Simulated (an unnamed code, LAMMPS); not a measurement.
## Glassy 87SiO2-4Na2O-4ZnO-4SrO (mol %) (67 atoms): a reference run and its variants

Density of this cell: 2.60 g/cm³. The cell holds 67 atoms: 20 Si, 2 Na, 1 Zn, 1 Sr and 43 O. Cell: a = 9.749 Å, b = 9.749 Å, c = 9.749 Å, α = 90.0°, β = 90.0°, γ = 90.0°. 67 atoms (20 Si, 2 Na, 1 Zn, 1 Sr, 43 O) placed at random at 2.44 g/cm³, melted at 4000 K for 10 ps at fixed volume with the Morse and Coulomb pair potential with partial charges (Pedone, Malavasi, Menziani, Cormack and Segre, J. Phys. Chem. B 110, 11780 (2006)). Quenched from 4000 K to 300 K at 50 K/ps and fixed volume, held 10 ps at zero pressure.

Geometry: as in the input.

Reference run: Kohn-Sham DFT, PBE, PAW (set soft_2), plane waves (unnamed code), cutoff 420 eV, Γ point, fermi-dirac smearing of 0.025 eV.

- r.m.s. force component: 1.45 eV/Å
- pressure: 4.726 GPa
- gap (highest filled to lowest empty level): 2.654 eV
- SCF cycles: 9
- time: 18 s on 4 threads of Arm Neoverse N1, shared host

Variants, in no order:
A. cutoff 200 eV
B. r2SCAN+rVV10 (500 eV)
C. functional BLYP
D. k-mesh 2×2×2
E. norm-conserving potentials (1240 eV)

Q: Order the variants from the smallest to the largest r.m.s. change of the forces.

D, E, C, B, A.

```csv
variant,"Δ force, r.m.s. (meV/Å)",share of r.m.s. force (%)
D. k-mesh 2×2×2,7.27,0.501
E. norm-conserving potentials (1240 eV),17.4,1.20
C. functional BLYP,34.1,2.35
B. r2SCAN+rVV10 (500 eV),121,8.33
A. cutoff 200 eV,348,24.0
```

[Logs are printed without paths, hosts, clocks, repeated set-up lines and the standing remarks that a program may print on its own settings, such as how far it seeks lower states.]

[Hosts, paths, dates, database ids (printed as entryN), source tags and the programs' standing remarks are cut or masked in the printed files.]
